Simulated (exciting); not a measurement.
# Cd L₃-edge absorption of CsCdF3, all-electron BSE

How far do the exchange and direct terms reshape the Cd L₃ edge of CsCdF3?

Calculated with exciting sodium; X-ray absorption, core-level Bethe-Salpeter equation, exchange and statically screened direct term, Tamm-Dancoff, all-electron LAPW+lo LDA.

Report form: the programs' logs are mostly left out.

**1. Set-up**

The structure is cubic, space group Pm-3m (No. 221). The conventional cell has a = 4.487 Å, b = 4.487 Å, c = 4.487 Å, α = 90.00°, β = 90.00°, γ = 90.00°. Cs has 12 F at 3.17 Å nearest. Nearest to Cd lie 6 F at 2.24 Å. Nearest to F lie 2 Cd at 2.24 Å and 4 Cs at 3.17 Å. Farther neighbours and most contacts between anions are not listed.

As a file:

```
Cs Cd F
1.0
     4.48681    0.00000    0.00000
     0.00000    4.48681    0.00000
     0.00000    0.00000    4.48681
Cs Cd F
1 1 3
Cartesian
  0.0000 0.0000 0.0000
  2.2434 2.2434 2.2434
  2.2434 2.2434 0.0000
  2.2434 0.0000 2.2434
  0.0000 2.2434 2.2434
```

Differences between curves are given as r.m.s. difference over r.m.s. height.

**2. Ground state**

The species files are the program's own, with muffin-tin radii set in the input.

File input.xml:

```
<input>
  <title>CsCdF3</title>
  <structure speciespath="." autormt="false" epslat="1.0e-5">
    <crystal>
      <basevect>8.4788433567 0.0000000000 0.0000000000</basevect>
      <basevect>0.0000000000 8.4788433567 0.0000000000</basevect>
      <basevect>0.0000000000 0.0000000000 8.4788433567</basevect>
    </crystal>
    <species speciesfile="Cs.xml" rmt="2.464">
      <atom coord="0.0000000000 0.0000000000 0.0000000000"/>
    </species>
    <species speciesfile="Cd.xml" rmt="2.240">
      <atom coord="0.5000000000 0.5000000000 0.5000000000"/>
    </species>
    <species speciesfile="F.xml" rmt="1.872">
      <atom coord="0.5000000000 0.5000000000 0.0000000000"/>
      <atom coord="0.5000000000 0.0000000000 0.5000000000"/>
      <atom coord="0.0000000000 0.5000000000 0.5000000000"/>
    </species>
  </structure>
  <groundstate do="fromscratch" xctype="LDA_PW" ngridk="3 3 3" rgkmax="7" gmaxvr="14" nempty="8" swidth="0.001" maxscl="100" epsengy="1e-5"/>
</input>
```

The run is started by

```console
> OMP_NUM_THREADS=1 mpirun -n 4 exciting
```

Elapsed: 46 s, on 4 MPI ranks of Intel Xeon at 2.70GHz, shared host.

The warnings file holds hints only, no warning.

The mesh shows a gap of 3.58 eV. Core levels (Dirac, from the valence top):

```tsv
atom	level	energy (eV)
Cd	2s1/2	-3923.3
Cd	2p1/2	-3654.0
Cd	2p3/2	-3461.8
Cd	3s1/2	-724.6
Cd	3p1/2	-616.5
Cd	3p3/2	-582.2
Cd	3d3/2	-390.2
Cd	3d5/2	-383.2
Cd	4s1/2	-98.2
```

**3. A richer basis for the empty states**

Each species file gets more local orbitals, built from u and its energy derivative at 0.15 Ha and u at 0.9 Ha.

input.xml is that of step 2.

File SPECIES.xml, added lines:

```
<lo l="L">  <!-- L = 0, 1, 2, and 3 from Cs on -->
  <wf matchingOrder="0" trialEnergy="0.1500" searchE="false"/>
  <wf matchingOrder="1" trialEnergy="0.1500" searchE="false"/>
  <wf matchingOrder="0" trialEnergy="0.9000" searchE="false"/>
</lo>
```

The run is started by

```console
> OMP_NUM_THREADS=1 mpirun -n 4 exciting
```

Run time: 45 s. Hardware: 4 MPI ranks.

Against the first ground state the total energy moves by -8 meV an atom and the gap by -0.01 eV.

**4. Screening, kernels and BSE for Cd atom 2**

The absorber has 6 F at 2.24 Å (octahedral, site symmetry m-3m).

input.xml, as its differences from that of step 3:

```diff
@@ -20,3 +20,19 @@
   </structure>
-  <groundstate do="fromscratch" xctype="LDA_PW" ngridk="3 3 3" rgkmax="7" gmaxvr="14" nempty="8" swidth="0.001" maxscl="100" epsengy="1e-5"/>
+  <groundstate do="skip" xctype="LDA_PW" ngridk="3 3 3" rgkmax="7" gmaxvr="14" nempty="8" swidth="0.001" maxscl="100" epsengy="1e-5"/>
+  <xs xstype="BSE" ngridk="3 3 3" ngridq="3 3 3" vkloff="0.097 0.273 0.493" rgkmax="7" nempty="48" gqmax="3" lmaxapwwf="5" lmaxemat="3" broad="0.04594" tevout="true">
+    <energywindow intv="126.907 128.524" points="440"/>
+    <screening screentype="full" nempty="72"/>
+    <BSE xas="true" xasspecies="2" xasatom="1" xasedge="L3" bsetype="singlet" nstlxas="1 44"/>
+    <qpointset>
+      <qpoint>0 0 0</qpoint>
+    </qpointset>
+    <plan>
+      <doonly task="xsgeneigvec"/>
+      <doonly task="writepmatxs"/>
+      <doonly task="scrgeneigvec"/>
+      <doonly task="scrwritepmat"/>
+      <doonly task="screen"/>
+      <doonly task="scrcoulint"/>
+    </plan>
+  </xs>
 </input>
```

File input.xml for the exchange start (cutoff and plan only):

```
  gqmax="2"
  <plan>
    <doonly task="exccoulint"/>
  </plan>
```

File input.xml for the last start (plan only):

```
  <plan>
    <doonly task="bse"/>
  </plan>
```

The run is started by

```console
> OMP_NUM_THREADS=1 mpirun -n 4 exciting
> OMP_NUM_THREADS=1 mpirun -n 4 exciting
> OMP_NUM_THREADS=4 exciting
```

Run time: 20 min. Hardware: 4 MPI ranks.

Wall time by task: xsgeneigvec 11 s, writepmatxs 11 s, scrgeneigvec 7.2 s, scrwritepmat 7.7 s, screen 95 s, scrcoulint 4.9 min, exccoulint 10 min, bse 2.2 min.

The Cd L₃ spectrum of Cd atom 2 (energy from the Kohn–Sham onset, core level to the lowest empty state found on the meshes used, 3465.32 eV; the ground-state mesh sets it, and the shifted mesh has its lowest transition 0.62 eV above it; Im ε scaled to the maximum of the singlet run; cut below the end of the band set):

```tsv
E (eV)	Im ε
-7.0	0.03
-6.5	0.03
-6.0	0.03
-5.5	0.04
-5.0	0.04
-4.5	0.05
-4.0	0.06
-3.5	0.07
-3.0	0.10
-2.5	0.13
-2.0	0.16
-1.5	0.18
-1.0	0.16
-0.5	0.15
0.0	0.14
0.5	0.15
1.0	0.16
1.5	0.17
2.0	0.17
2.5	0.18
3.0	0.20
3.5	0.24
4.0	0.29
4.5	0.36
5.0	0.43
5.5	0.49
6.0	0.50
6.5	0.48
7.0	0.48
7.5	0.51
8.0	0.56
8.5	0.61
9.0	0.64
9.5	0.67
10.0	0.70
10.5	0.73
11.0	0.72
11.5	0.68
12.0	0.65
12.5	0.65
13.0	0.66
13.5	0.70
14.0	0.76
14.5	0.82
15.0	0.89
15.5	0.94
16.0	0.96
16.5	0.96
17.0	0.93
17.5	0.87
18.0	0.79
18.5	0.72
19.0	0.70
19.5	0.72
20.0	0.75
20.5	0.79
21.0	0.83
21.5	0.84
22.0	0.84
22.5	0.87
23.0	0.93
23.5	0.99
24.0	0.99
```

Maxima (height): -1.6 eV (0.18), 5.9 eV (0.50), 10.6 eV (0.73), 16.2 eV (0.96) and 23.8 eV (1.00).

The Hamiltonian has 4752 rows. The lowest groups of eigenvalues and the brightest ones, on the scale above (the program counts from the shifted mesh's onset, 0.62 eV higher). Core spinors bring spin-forbidden partners, so dark means forbidden by spin or by symmetry, and the shifted mesh splits states that symmetry would keep together:

```tsv
energy (eV)	states within 10 meV	relative strength
-1.676	4	1.00
-0.279	4	3.8e-4
-0.091	4	0.087
0.409	4	0.062
0.428	4	0.0082
0.846	8	0.028
10.391	4	0.60
11.067	8	0.44
14.436	8	0.52
15.338	4	0.52
15.502	4	0.45
23.833	4	0.45
```

**5. Independent particles**

input.xml, as its differences from that of step 4:

```diff
@@ -24,3 +24,3 @@
     <screening screentype="full" nempty="72"/>
-    <BSE xas="true" xasspecies="2" xasatom="1" xasedge="L3" bsetype="singlet" nstlxas="1 44"/>
+    <BSE xas="true" xasspecies="2" xasatom="1" xasedge="L3" bsetype="IP" nstlxas="1 44"/>
     <qpointset>
@@ -29,8 +29,3 @@
     <plan>
-      <doonly task="xsgeneigvec"/>
-      <doonly task="writepmatxs"/>
-      <doonly task="scrgeneigvec"/>
-      <doonly task="scrwritepmat"/>
-      <doonly task="screen"/>
-      <doonly task="scrcoulint"/>
+      <doonly task="bse"/>
     </plan>
```

The run is started by

```console
> OMP_NUM_THREADS=4 exciting
```

The job ended after 3 s (4 threads).

Maxima (height): 2.8 eV (0.17), 12.6 eV (0.56) and 18.8 eV (0.96). Against the singlet run the r.m.s. difference is 30 %. Moving the earlier curve by +3.1 eV leaves 15 %. The highest maximum lies at 18.8 eV (0.96), against 23.8 eV (1.00).

**6. Exchange alone**

input.xml, as its differences from that of step 5:

```diff
@@ -24,3 +24,3 @@
     <screening screentype="full" nempty="72"/>
-    <BSE xas="true" xasspecies="2" xasatom="1" xasedge="L3" bsetype="IP" nstlxas="1 44"/>
+    <BSE xas="true" xasspecies="2" xasatom="1" xasedge="L3" bsetype="RPA" nstlxas="1 44"/>
     <qpointset>
```

The run is started by

```console
> OMP_NUM_THREADS=4 exciting
```

Wall time 1.8 min (4 threads).

Maxima (height): 2.8 eV (0.17), 12.6 eV (0.56) and 18.8 eV (0.96). The spectrum is that of the independent-particle run within 1 %.

**7. Local-field cutoff**

Changed against the first singlet run: cutoff of the screened term (bohr⁻¹) from 3 to 4.

input.xml, as its differences from that of step 6:

```diff
@@ -21,6 +21,6 @@
   <groundstate do="skip" xctype="LDA_PW" ngridk="3 3 3" rgkmax="7" gmaxvr="14" nempty="8" swidth="0.001" maxscl="100" epsengy="1e-5"/>
-  <xs xstype="BSE" ngridk="3 3 3" ngridq="3 3 3" vkloff="0.097 0.273 0.493" rgkmax="7" nempty="48" gqmax="3" lmaxapwwf="5" lmaxemat="3" broad="0.04594" tevout="true">
+  <xs xstype="BSE" ngridk="3 3 3" ngridq="3 3 3" vkloff="0.097 0.273 0.493" rgkmax="7" nempty="48" gqmax="4" lmaxapwwf="5" lmaxemat="3" broad="0.04594" tevout="true">
     <energywindow intv="126.907 128.524" points="440"/>
     <screening screentype="full" nempty="72"/>
-    <BSE xas="true" xasspecies="2" xasatom="1" xasedge="L3" bsetype="RPA" nstlxas="1 44"/>
+    <BSE xas="true" xasspecies="2" xasatom="1" xasedge="L3" bsetype="singlet" nstlxas="1 44"/>
     <qpointset>
@@ -29,3 +29,5 @@
     <plan>
-      <doonly task="bse"/>
+      <doonly task="xsgeneigvec"/>
+      <doonly task="screen"/>
+      <doonly task="scrcoulint"/>
     </plan>
```

File input.xml for the exchange start (cutoff and plan only):

```
  gqmax="2"
  <plan>
    <doonly task="exccoulint"/>
  </plan>
```

File input.xml for the last start (plan only):

```
  <plan>
    <doonly task="bse"/>
  </plan>
```

The run is started by

```console
> OMP_NUM_THREADS=1 mpirun -n 4 exciting
> OMP_NUM_THREADS=1 mpirun -n 4 exciting
> OMP_NUM_THREADS=4 exciting
```

Run time: 21 min. Hardware: 4 MPI ranks.

Wall time by task: xsgeneigvec 12 s, screen 2.3 min, scrcoulint 7.4 min, exccoulint 9.7 min, bse 1.8 min.

Against the singlet run the r.m.s. difference is 1 %. The first bright state moves from -1.68 to -1.89 eV. 

```tsv
E (eV)	first run	this run
-7.0	0.03	0.03
-6.0	0.03	0.03
-5.0	0.04	0.04
-4.0	0.06	0.06
-3.0	0.10	0.11
-2.0	0.16	0.18
-1.0	0.16	0.15
0.0	0.14	0.14
1.0	0.16	0.16
2.0	0.17	0.17
3.0	0.20	0.20
4.0	0.29	0.30
5.0	0.43	0.44
6.0	0.50	0.50
7.0	0.48	0.48
8.0	0.56	0.57
9.0	0.64	0.65
10.0	0.70	0.71
11.0	0.72	0.72
12.0	0.65	0.66
13.0	0.66	0.67
14.0	0.76	0.77
15.0	0.89	0.90
16.0	0.96	0.98
17.0	0.93	0.94
18.0	0.79	0.79
19.0	0.70	0.70
20.0	0.75	0.76
21.0	0.83	0.84
22.0	0.84	0.85
23.0	0.93	0.93
24.0	0.99	0.97
```

**8. Coarser mesh**

Changed against the first singlet run: k mesh from 3×3×3 to 2×2×2.

input.xml, as its differences from that of step 7:

```diff
@@ -21,3 +21,3 @@
   <groundstate do="skip" xctype="LDA_PW" ngridk="3 3 3" rgkmax="7" gmaxvr="14" nempty="8" swidth="0.001" maxscl="100" epsengy="1e-5"/>
-  <xs xstype="BSE" ngridk="3 3 3" ngridq="3 3 3" vkloff="0.097 0.273 0.493" rgkmax="7" nempty="48" gqmax="4" lmaxapwwf="5" lmaxemat="3" broad="0.04594" tevout="true">
+  <xs xstype="BSE" ngridk="2 2 2" ngridq="2 2 2" vkloff="0.097 0.273 0.493" rgkmax="7" nempty="48" gqmax="3" lmaxapwwf="5" lmaxemat="3" broad="0.04594" tevout="true">
     <energywindow intv="126.907 128.524" points="440"/>
@@ -30,2 +30,5 @@
       <doonly task="xsgeneigvec"/>
+      <doonly task="writepmatxs"/>
+      <doonly task="scrgeneigvec"/>
+      <doonly task="scrwritepmat"/>
       <doonly task="screen"/>
```

File input.xml for the exchange start (cutoff and plan only):

```
  gqmax="2"
  <plan>
    <doonly task="exccoulint"/>
  </plan>
```

File input.xml for the last start (plan only):

```
  <plan>
    <doonly task="bse"/>
  </plan>
```

Elapsed: 4.3 min, on 4 MPI ranks.

These settings are cheaper. Against the singlet run the r.m.s. difference is 3 %. The highest maximum lies at 23.6 eV (1.01), against 23.8 eV (1.00). The first bright state moves from -1.68 to -1.62 eV. The lowest bare transition of this run lies at 1.25 eV, against 0.62. A coarse mesh samples few band energies, and it inflates the long-range part of the attraction.

```tsv
E (eV)	first run	this run
-7.0	0.03	0.03
-6.0	0.03	0.03
-5.0	0.04	0.04
-4.0	0.06	0.06
-3.0	0.10	0.09
-2.0	0.16	0.16
-1.0	0.16	0.17
0.0	0.14	0.15
1.0	0.16	0.15
2.0	0.17	0.16
3.0	0.20	0.20
4.0	0.29	0.29
5.0	0.43	0.44
6.0	0.50	0.49
7.0	0.48	0.46
8.0	0.56	0.53
9.0	0.64	0.65
10.0	0.70	0.76
11.0	0.72	0.70
12.0	0.65	0.62
13.0	0.66	0.63
14.0	0.76	0.76
15.0	0.89	0.90
16.0	0.96	0.97
17.0	0.93	0.97
18.0	0.79	0.80
19.0	0.70	0.70
20.0	0.75	0.73
21.0	0.83	0.80
22.0	0.84	0.85
23.0	0.93	0.98
24.0	0.99	1.00
```

**9. From independent particles to the full kernel**

```tsv
level	curve passes 0.15 (eV)	highest maximum (eV)	its height
IP	2.0	18.8	0.96
RPA	2.0	18.8	0.96
singlet	-2.2	23.8	1.00
```

```tsv
E (eV)	IP	RPA	singlet
-7.0	0.01	0.01	0.03
-6.0	0.02	0.02	0.03
-5.0	0.02	0.02	0.04
-4.0	0.02	0.02	0.06
-3.0	0.03	0.03	0.10
-2.0	0.03	0.03	0.16
-1.0	0.04	0.04	0.16
0.0	0.07	0.07	0.14
1.0	0.10	0.10	0.16
2.0	0.15	0.15	0.17
3.0	0.17	0.17	0.20
4.0	0.15	0.15	0.29
5.0	0.16	0.16	0.43
6.0	0.21	0.21	0.50
7.0	0.28	0.28	0.48
8.0	0.29	0.29	0.56
9.0	0.32	0.32	0.64
10.0	0.37	0.37	0.70
11.0	0.44	0.44	0.72
12.0	0.54	0.54	0.65
13.0	0.55	0.55	0.66
14.0	0.54	0.54	0.76
15.0	0.57	0.56	0.89
16.0	0.67	0.67	0.96
17.0	0.80	0.80	0.93
18.0	0.89	0.89	0.79
19.0	0.95	0.95	0.70
20.0	0.82	0.82	0.75
21.0	0.78	0.78	0.83
22.0	0.83	0.83	0.84
23.0	0.85	0.85	0.93
24.0	0.84	0.84	0.99
```

**10. Results**

| Quantity | Value |
| --- | --- |
| absorber and edge | Cd L₃, atom 2 |
| surroundings | 6 F at 2.24 Å (octahedral, site symmetry m-3m) |
| first bright state | -1.68 eV from the Kohn–Sham onset, on this mesh |
| highest maximum | 23.8 eV |
| cost of the BSE run | 20 min on 4 MPI ranks of Intel Xeon at 2.70GHz, shared host; the last task ran on as many threads |

Is a core exciton bound? Yes on this mesh: the first bright state (over 5 % of the brightest) lies at -1.68 eV from the Kohn–Sham onset and at -2.30 eV from the lowest bare transition of its own mesh. Changing the cutoff of the screened term (bohr⁻¹) from 3 to 4 alters the spectrum by 1 % r.m.s. Exchange alone changes the independent-particle spectrum by 0.0 % r.m.s. With 27 k points the binding energies are rough, and fine structure above the first lines is partly noise of the mesh. The kernel cutoff is low for a compact core orbital, so the effect of exchange is a lower bound. The zero comes from the unshifted 3×3×3 ground-state mesh; it is exact only where the band minimum lies on that mesh. The conduction states carry no spin here, so the exchange coupling to the spinor core hole is only partly held. This core level is treated alone, with no coupling to its spin–orbit partner. The Kohn–Sham onset, 3465 eV, is no photon energy (tabulated edge of the element: 3538 eV): the scale needs a rigid shift. No quasiparticle correction widens the gap or stretches the bands. Vibrations and energy-dependent lifetimes are left out. The structure is a Materials Project entry, computed there, and may be a hypothetical form.

[Logs are printed without paths, hosts, clocks, repeated set-up lines and the standing remarks that a program may print on its own settings, such as how far it seeks lower states.]

[Hosts, paths, dates, database ids (printed as entryN), source tags and the programs' standing remarks are cut or masked in the printed files.]
